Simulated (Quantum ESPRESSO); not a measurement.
The O K edge of atom 2 in GdO (F-43m), with 4 Gd at 2.34 Å (tetrahedral, site symmetry -43m), was computed in 2 ways: excited-electron core hole (neutral cell) and no core hole. Program and functional: Quantum ESPRESSO XSpectra, LDA, without spin-orbit coupling, Lorentzian half width 0.3 eV up to 4 eV, rising linearly to 2.5 eV at 25 eV; cells of 2 and 8 atoms (the run without a hole in the smaller).

Each run is counted from its own lowest empty level or Fermi level and scaled to a mean of 1 over its first 20 eV.

| E (eV) | run 1 | run 2 |
| --- | --- | --- |
| -2.0 | 0.07 | 0.07 |
| -1.5 | 0.10 | 0.10 |
| -1.0 | 0.16 | 0.17 |
| -0.5 | 0.33 | 0.36 |
| 0.0 | 1.12 | 1.18 |
| 0.5 | 1.58 | 1.69 |
| 1.0 | 2.32 | 1.80 |
| 1.5 | 1.41 | 0.94 |
| 2.0 | 0.88 | 0.67 |
| 2.5 | 0.85 | 0.76 |
| 3.0 | 0.81 | 0.89 |
| 3.5 | 0.74 | 1.06 |
| 4.0 | 0.89 | 1.43 |
| 4.5 | 1.37 | 2.85 |
| 5.0 | 2.61 | 2.28 |
| 5.5 | 2.39 | 1.16 |
| 6.0 | 1.33 | 0.73 |
| 6.5 | 0.88 | 0.61 |
| 7.0 | 0.73 | 0.63 |
| 7.5 | 0.79 | 0.79 |
| 8.0 | 0.87 | 0.91 |
| 8.5 | 0.85 | 0.90 |
| 9.0 | 0.79 | 0.87 |
| 9.5 | 0.79 | 0.90 |
| 10.0 | 0.88 | 0.92 |
| 10.5 | 0.93 | 0.93 |
| 11.0 | 0.91 | 0.90 |
| 11.5 | 0.87 | 0.87 |
| 12.0 | 0.84 | 0.88 |
| 12.5 | 0.84 | 0.90 |
| 13.0 | 0.86 | 0.91 |
| 13.5 | 0.86 | 0.90 |
| 14.0 | 0.84 | 0.87 |
| 14.5 | 0.80 | 0.84 |
| 15.0 | 0.77 | 0.82 |
| 15.5 | 0.76 | 0.83 |
| 16.0 | 0.76 | 0.83 |
| 16.5 | 0.77 | 0.83 |
| 17.0 | 0.76 | 0.82 |
| 17.5 | 0.76 | 0.81 |
| 18.0 | 0.75 | 0.79 |
| 18.5 | 0.73 | 0.77 |
| 19.0 | 0.70 | 0.74 |
| 19.5 | 0.68 | 0.72 |
| 20.0 | 0.66 | 0.72 |
| 20.5 | 0.65 | 0.72 |
| 21.0 | 0.65 | 0.73 |
| 21.5 | 0.65 | 0.74 |
| 22.0 | 0.66 | 0.76 |
| 22.5 | 0.68 | 0.77 |
| 23.0 | 0.69 | 0.78 |
| 23.5 | 0.69 | 0.78 |
| 24.0 | 0.69 | 0.78 |
| 24.5 | 0.69 | 0.77 |
| 25.0 | 0.68 | 0.76 |
| 25.5 | 0.67 | 0.75 |
| 26.0 | 0.66 | 0.74 |
| 26.5 | 0.66 | 0.73 |
| 27.0 | 0.65 | 0.72 |
| 27.5 | 0.65 | 0.71 |
| 28.0 | 0.64 | 0.70 |
| 28.5 | 0.63 | 0.68 |
| 29.0 | 0.62 | 0.67 |
| 29.5 | 0.61 | 0.67 |
| 30.0 | 0.61 | 0.66 |
| 30.5 | 0.60 | 0.66 |
| 31.0 | 0.60 | 0.67 |
| 31.5 | 0.61 | 0.67 |
| 32.0 | 0.61 | 0.68 |

Q: Which run is which?

Run 1: no core hole (area from −2 to 6 eV 9.2, main maxima 0.4 eV (1.63), 1.1 eV (2.39), 5.2 eV (2.84) and 10.6 eV (0.93)). Run 2: excited-electron core hole (neutral cell) (area from −2 to 6 eV 8.9, main maxima 0.8 eV (2.14), 4.7 eV (3.14), 10.4 eV (0.93) and 23.4 eV (0.78)). With each curve scaled to its own mean, the area from −2 to 6 eV with the hole is 8.9 against 9.2, and the centre of weight from −1 to 20 eV moves by +0.2 eV (first and strongest maxima below 20 eV: 0.4 eV (1.63), 1.1 eV (2.39) and 5.2 eV (2.84) without the hole, 0.8 eV (2.14), 4.7 eV (3.14) and 10.4 eV (0.93) with it); the shape changes all the same, by 32 % r.m.s.

Measured cost of this study's runs, whether or not they are used above (LDA, GdO, cutoff 50 Ry), on shared hosts:

| program | run | atoms | k-mesh | core hole | hardware | wall time |
| --- | --- | --- | --- | --- | --- | --- |
| Quantum ESPRESSO's pw.x | SCF | 2 | 9×9×9 | – | 4 MPI ranks of Intel Xeon Platinum 8375C at 2.90GHz (Ice Lake) | 5.7 s |
| Quantum ESPRESSO's xspectra.x | a stored spectrum broadened anew | 2 | 9×9×9 | – | 1 thread of Intel Xeon Platinum 8375C at 2.90GHz (Ice Lake) | 7.3 s |
| Quantum ESPRESSO's pw.x | SCF | 8 | 5×5×5 | XCH | 4 MPI ranks of Intel Xeon Platinum 8375C at 2.90GHz (Ice Lake) | 29 s |
| Quantum ESPRESSO's xspectra.x | a stored spectrum broadened anew | 8 | 6×6×6 | XCH | 1 thread of Intel Xeon Platinum 8375C at 2.90GHz (Ice Lake) | 3 s |

Each time is that of one step. Some steps read the files of earlier runs, which need not all be listed here.

[Hosts, paths, dates, database ids (printed as entryN), source tags and the programs' standing remarks are cut or masked in the printed files.]

[Lists of maxima count a maximum above −3 eV only where it reaches 4 % of the highest in the window and stands out from its surroundings by 2 % of it (1.5 % where it reaches 55 %); shoulders and weaker maxima are passed over, and of the rest the first, up to two pre-edge ones and the few strongest are named.]

[This study's Quantum ESPRESSO runs used version 7.5.]
